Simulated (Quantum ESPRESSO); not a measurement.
# Optical response of BeSe

Aim: the dielectric function of BeSe, and the optical constants that follow from it. The cell comes from an older database entry, whose edges can differ from later determinations, mostly by under a per cent.

Main program and level: Quantum ESPRESSO 7.5; DFT, PBE, plane waves with norm-conserving potentials (PseudoDojo), scalar-relativistic, independent-particle optical response without local fields and without the non-local commutator.

This account leaves out most program logs.

The database entry behind the starting cell differs from later determinations by our own check (about 1.3 % short), so it need not match the best structure at ambient conditions.

## (1) The structure

It takes space group F-43m (No. 216, cubic). Conventional cell: a = 5.070 Å, b = 5.070 Å, c = 5.070 Å, α = 90.00°, β = 90.00°, γ = 90.00°. Se has 4 Be at 2.20 Å nearest. Nearest to Be lie 4 Se at 2.20 Å. Farther neighbours and most contacts between anions are not listed.

Structure file:

```cif
data_structure
_symmetry_space_group_name_H-M 'F-43m'
_symmetry_Int_Tables_number 216
_cell_length_a 5.0700
_cell_length_b 5.0700
_cell_length_c 5.0700
_cell_angle_alpha 90.000
_cell_angle_beta 90.000
_cell_angle_gamma 90.000
_cell_volume 130.32
loop_
_atom_site_label
_atom_site_type_symbol
_atom_site_symmetry_multiplicity
_atom_site_Wyckoff_symbol
_atom_site_fract_x
_atom_site_fract_y
_atom_site_fract_z
_atom_site_occupancy
Se1 Se 4 c 0.25000 0.25000 0.25000 1
Be1 Be 4 a 0.00000 0.00000 0.00000 1
```

## (2) Ground state

The self-consistent density comes first; it also tells whether there is a gap, which decides the occupations and the need for a Drude term.

This step: DFT, PBE, plane waves with norm-conserving potentials (PseudoDojo), scalar-relativistic, ground state (Quantum ESPRESSO 7.5).

The input, scf.in:

```
&control
  calculation = 'scf'
  prefix = 'x'
  outdir = './tmp'
  pseudo_dir = './'
  verbosity = 'high'
/
&system
  ibrav = 0
  nat = 2
  ntyp = 2
  ecutwfc = 90
  occupations = 'smearing'
  smearing = 'fd'
  degauss = 0.003675
  nbnd = 14
/
&electrons
  conv_thr = 1e-09
  electron_maxstep = 100
/
ATOMIC_SPECIES
  Se 1.0 Se.upf
  Be 1.0 Be.upf
CELL_PARAMETERS angstrom
  0.000000000000 2.535000000000 2.535000000000
  2.535000000000 0.000000000000 2.535000000000
  2.535000000000 2.535000000000 0.000000000000
ATOMIC_POSITIONS crystal
  Se 0.750000000000 0.750000000000 0.750000000000
  Be 0.000000000000 0.000000000000 0.000000000000
K_POINTS automatic
  8 8 8 0 0 0
```

Launch:

```sh
mpirun -n 4 pw.x -nk 4 -in scf.in
```

Wall time 7.3 s (4 MPI ranks of Arm Neoverse V1, shared host); peak memory 0.07 GiB; 29 s of CPU time.

Read-outs, printed or worked out from the files:

```
total energy           : -270.5 Ry
gap on the k-mesh      : 2.536 eV
direct gap on the mesh : 4.697 eV
```

There is a gap, 2.54 eV on this mesh (points off the mesh can give less), so no carriers' term is needed.

## (3) Ground state with the final occupations

With the gap or the metal settled, the ground state is repeated with the fitting occupations, and the later steps take its density.

Edit scf.in of step 2 so:

```diff
@@ -12,6 +12,3 @@
   ecutwfc = 90
-  occupations = 'smearing'
-  smearing = 'fd'
-  degauss = 0.003675
-  nbnd = 14
+  occupations = 'fixed'
 /
```

Launch:

```sh
mpirun -n 4 pw.x -nk 4 -in scf.in
```

It took 6.5 s on 4 MPI ranks; peak memory 0.07 GiB; 26 s of CPU time.

## (4) Bands on the whole mesh, 12×12×12

At the fixed density, many empty bands are solved on the mesh of the response, since the spectrum sums over them.

This step: DFT, PBE, plane waves with norm-conserving potentials (PseudoDojo), scalar-relativistic, bands at fixed density (Quantum ESPRESSO 7.5).

nscf.in, as its differences from scf.in of step 3:

```diff
@@ -1,3 +1,3 @@
 &control
-  calculation = 'scf'
+  calculation = 'nscf'
   prefix = 'x'
@@ -5,3 +5,2 @@
   pseudo_dir = './'
-  verbosity = 'high'
 /
@@ -13,2 +12,5 @@
   occupations = 'fixed'
+  nbnd = 25
+  nosym = .true.
+  noinv = .true.
 /
@@ -17,2 +19,3 @@
   electron_maxstep = 100
+  diago_full_acc = .true.
 /
@@ -29,2 +32,2 @@
 K_POINTS automatic
-  8 8 8 0 0 0
+  12 12 12 0 0 0
```

Launch:

```sh
mpirun -n 4 pw.x -nk 4 -in nscf.in
```

The job ended after 9 min (4 MPI ranks; peak memory 0.06 GiB).

## (5) Dielectric function

The spectrum is a sum over vertical transitions between filled and empty bands at the fixed density, so many empty bands are needed.

This step: DFT, PBE, plane waves with norm-conserving potentials (PseudoDojo), scalar-relativistic, independent-particle optical response without local fields and without the non-local commutator (Quantum ESPRESSO 7.5).

The input, epsilon.in:

```
&inputpp
  prefix = 'x'
  outdir = './tmp'
  calculation = 'eps'
/
&energy_grid
  smeartype = 'gauss'
  intersmear = 0.3
  wmin = 0.0
  wmax = 22
  nw = 500
/
```

Launch:

```sh
mpirun -n 4 epsilon.x -nk 4 -in epsilon.in
```

Run time: 2.5 s. Hardware: 4 MPI ranks; peak memory 0.05 GiB; 9.5 s of CPU time.

This step gave:

- electronic dielectric constant ε∞, mean over x, y and z (by symmetry where fewer were run): 6.081
- main peak of Im epsilon, first axis: 6.258 eV

Some rows of epsi_x.dat:

```text
# energy grid [eV]     epsi_x  epsi_y  epsi_z
#
    0.176352705    0.005996004    0.005996004    0.005996004
    1.234468938    0.045375387    0.045375386    0.045375386
    2.292585170    0.104363781    0.104363780    0.104363780
    3.350701403    0.232646984    0.232646982    0.232646982
    4.408817635    0.814796891    0.814796888    0.814796888
    5.466933868    9.418333654    9.418333650    9.418333650
    6.525050100   14.483895035   14.483895030   14.483895031
    7.583166333    8.805105108    8.805105102    8.805105102
    8.641282565    5.350455120    5.350455113    5.350455113
    9.699398798    2.760949943    2.760949935    2.760949935
   10.757515030    2.144796526    2.144796517    2.144796517
   11.815631263    1.667251520    1.667251510    1.667251510
   12.873747495    1.274218095    1.274218082    1.274218082
   13.931863727    0.770444916    0.770444902    0.770444902
   14.989979960    0.717253200    0.717253183    0.717253183
   16.048096192    0.520393138    0.520393119    0.520393118
   17.106212425    0.399078324    0.399078302    0.399078301
   18.164328657    0.352511107    0.352511080    0.352511079
   19.222444890    0.391099064    0.391099032    0.391099030
   20.280561122    0.213204075    0.213204036    0.213204034
   21.338677355    0.172061901    0.172061855    0.172061851
```

Values under the direct gap are tails of Lorentzian lines. Table of Im ε, any direction by photon energy; read off at these points:

```
photon energy (eV)  Im ε, any direction
               0.0                    0
               1.0               0.0358
               2.0               0.0844
               3.0                0.175
               4.0                0.443
               5.0                 4.21
               6.0                 17.5
               6.3                 19.3
               7.0                 14.9
               8.0                 6.33
               9.0                 5.09
              10.0                 1.90
              11.0                 2.45
              12.0                 1.29
              13.0                 1.27
              14.0                0.758
              15.0                0.705
              16.0                0.532
              17.0                0.413
              18.0                0.383
              19.0                0.409
              20.0                0.259
              21.0                0.181
              22.0                0.122
```

The Re ε, any direction by photon energy:

```
photon energy (eV)  Re ε, any direction
                 0                 6.08
                 1                 6.20
                 2                 6.58
                 3                 7.41
                 4                 9.25
                 5                 14.2
                 6                 11.1
                 7                -1.46
                 8                -4.69
                 9                -3.21
                10                -2.89
                11                -1.75
                12                -1.71
                13                -1.17
                14               -0.784
                15               -0.790
                16               -0.358
                17               -0.273
                18               -0.119
                19              -1.4e-4
                20               0.0335
                21                0.112
                22                0.243
```

The reflectivity at normal incidence, any direction has structure finer than the step of the table below, so its rows give means over 0.5 eV, whole bins alone (the curve runs from 0 to 22 eV). Peaks (eV: height): 7.27: 56.7, 9.79: 64.3, 11.95: 54.9, 13.54: 48.9, 15.17: 52.7, 16.97: 38.6, 19.58: 29.1.

The reflectivity at normal incidence, any direction by photon energy; means over each step:

```
photon energy (eV)  reflectivity at normal incidence, any direction (%)
               0.5                                                 18.0
               1.0                                                 18.2
               1.5                                                 18.7
               2.0                                                 19.3
               2.5                                                 20.2
               3.0                                                 21.4
               3.5                                                 23.1
               4.0                                                 25.6
               4.5                                                 29.6
               5.0                                                 35.0
               5.5                                                 39.8
               6.0                                                 46.1
               6.5                                                 48.6
               7.0                                                 51.0
               7.5                                                 53.2
               8.0                                                 53.9
               8.5                                                 47.1
               9.0                                                 50.0
               9.5                                                 58.7
              10.0                                                 61.4
              10.5                                                 47.8
              11.0                                                 42.5
              11.5                                                 46.1
              12.0                                                 53.2
              12.5                                                 45.4
              13.0                                                 45.0
              13.5                                                 48.5
              14.0                                                 44.6
              14.5                                                 39.3
              15.0                                                 47.2
              15.5                                                 43.2
              16.0                                                 35.6
              16.5                                                 33.4
              17.0                                                 36.1
              17.5                                                 31.2
              18.0                                                 30.7
              18.5                                                 24.9
              19.0                                                 22.7
              19.5                                                 28.2
              20.0                                                 24.2
              20.5                                                 19.5
              21.0                                                 19.7
              21.5                                                 15.8
```

The loss function −Im 1/ε at q → 0, any direction has structure finer than the step of the table below, so its rows give means over 1 eV, whole bins alone (the curve runs from 0 to 22 eV). Peaks (eV: height): 20.2: 4.27, 20.9: 4.08.

Values under the direct gap are tails of Lorentzian lines. Loss function −Im 1/ε at q → 0, any direction against energy loss; means over each step:

energy loss (eV), loss function −Im 1/ε at q → 0, any direction and a bar:
```
        1       0.00 
        2       0.00 
        3       0.00 
        4       0.01 
        5       0.02 
        6       0.04 
        7       0.07 #
        8       0.11 #
        9       0.14 #
       10       0.17 #
       11       0.31 ##
       12       0.31 ##
       13       0.44 ###
       14       0.63 #####
       15       0.76 ######
       16       1.31 ##########
       17       1.68 #############
       18       2.42 ###################
       19       2.66 #####################
       20       3.77 ##############################
       21       3.53 ############################
```

The refractive index n and extinction k by photon energy:

```
photon energy (eV)      n        k
                 0   2.47        0
                 1   2.49  0.00718
                 2   2.57   0.0165
                 3   2.72   0.0322
                 4   3.04   0.0728
                 5   3.81    0.552
                 6   3.99     2.20
                 7   2.60     2.87
                 8   1.26     2.51
                 9   1.19     2.15
                10  0.533     1.78
                11  0.795     1.54
                12  0.466     1.39
                13  0.529     1.20
                14  0.392    0.968
                15  0.367    0.962
                16  0.376    0.707
                17  0.333    0.619
                18  0.375    0.510
                19  0.452    0.452
                20  0.384    0.337
                21  0.403    0.225
                22  0.507    0.120
```

From ε follow the optical constants at some laser and lamp lines:

```
wavelength (nm)     n      k  R (%)      1/α
           1550  2.48  0.006   18.1    22 µm
           1064  2.50  0.008   18.3  10.0 µm
            800  2.52  0.012   18.7   5.4 µm
            633  2.56  0.016   19.2   3.1 µm
            532  2.61  0.021   19.8   2.1 µm
            365  2.82  0.043   22.7   677 nm
            308  3.05  0.075   25.7   328 nm
```

Below the direct gap, k and the depth come from the tails of the Lorentzian lines, not from transitions.

Rows near the edge hang on the gap, which this functional as a rule makes too small, and phonon-assisted absorption is left out.

## (6) Outcome

```
electronic dielectric constant ε∞, mean over x, y and z (by symmetry where fewer were run) (independent particles) : 6.08
main peak of Im epsilon, first axis                                                                                : 6.26 eV
```

In words: At this level (PBE, independent particles) BeSe has ε∞ = 6.08 and n = 2.48 at 1550 nm, and Im ε peaks at 6.3 eV. Distinct maxima of Im ε, read by a parabola through the highest points, lie at 6.26 eV (20), 6.97 eV (15) and 10.93 eV (2.5). Excitons and phonon-assisted transitions are missing, and so are local fields; PBE gaps are as a rule too small, which pulls the onset down and ε∞ up. epsilon.x leaves out the commutator of the non-local potential, so its intensities are off, as a rule too high. The sum runs over mesh points, so small or evenly spaced maxima can still be ripples of the mesh.

[Machine, clock, banner and «Message from routine» lines are left out of the logs.]

[Logs are printed without paths, hosts, clocks, repeated set-up lines and the standing remarks that a program may print on its own settings, such as how far it seeks lower states.]

[Hosts, paths, dates, database ids (printed as entryN), source tags and the programs' standing remarks are cut or masked in the printed files.]
